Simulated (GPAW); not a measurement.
Planning a run of GPAW 26.7.0 on NaCoO2 (R-3m). The input:

```python
import json
import numpy as np
from gpaw.mpi import world
from gpaw.response.g0w0 import G0W0

gw = G0W0('full.gpw',
    filename='gw',
    kpts=[0, 9],
    bands=(12, 16),
    ecut=78,
    nbands=57,
    integrate_gamma='WS',
    frequencies={'type': 'nonlinear', 'domega0': 0.1, 'omega2': 15.0},
    eta=0.1,
    nblocksmax=True)
gw.calculate()
res = {mode: {k: v for k, v in r.items() if k != 'sigma_eskwn'}
       for mode, r in gw.all_results.items()}

if world.rank == 0:
    with open('result.json', 'w') as f:
        json.dump(res, f, default=lambda x: x.tolist())
```

```sh
mpirun -n 4 gpaw python run.py
```

The stored states that it reads are on a 4×4×4 mesh. It takes space group R-3m (No. 166, trigonal). Conventional cell: a = 2.881 Å, b = 2.881 Å, c = 15.440 Å, α = 90.00°, β = 90.00°, γ = 120.00°. Nearest to Na lie 6 O at 2.30 Å. Nearest to Co lie 6 O at 1.93 Å. O has 3 Co at 1.93 Å and 3 Na at 2.30 Å nearest. Farther neighbours and most contacts between anions are not listed.

**Question.** How long will it take on 4 MPI ranks of Arm Neoverse V2, shared host, and how much memory?

It took 42 s; on shared hardware allow 21 s to 84 s. Peak host memory was 1.3 GiB.

The screening grows as filled bands × empty bands × pairs of k points, times the square of the screening basis for the matrix.

[Paths, hosts, dates, memory and timing lines, banners, echoed tables and standing remarks are left out of the program output.]

[Logs are printed without paths, hosts, clocks, repeated set-up lines and the standing remarks that a program may print on its own settings, such as how far it seeks lower states.]

[Runs of the session that timed out or met a known fault of the program may be left out.]

[Hosts, paths, dates, database ids (printed as entryN), source tags and the programs' standing remarks are cut or masked in the printed files.]
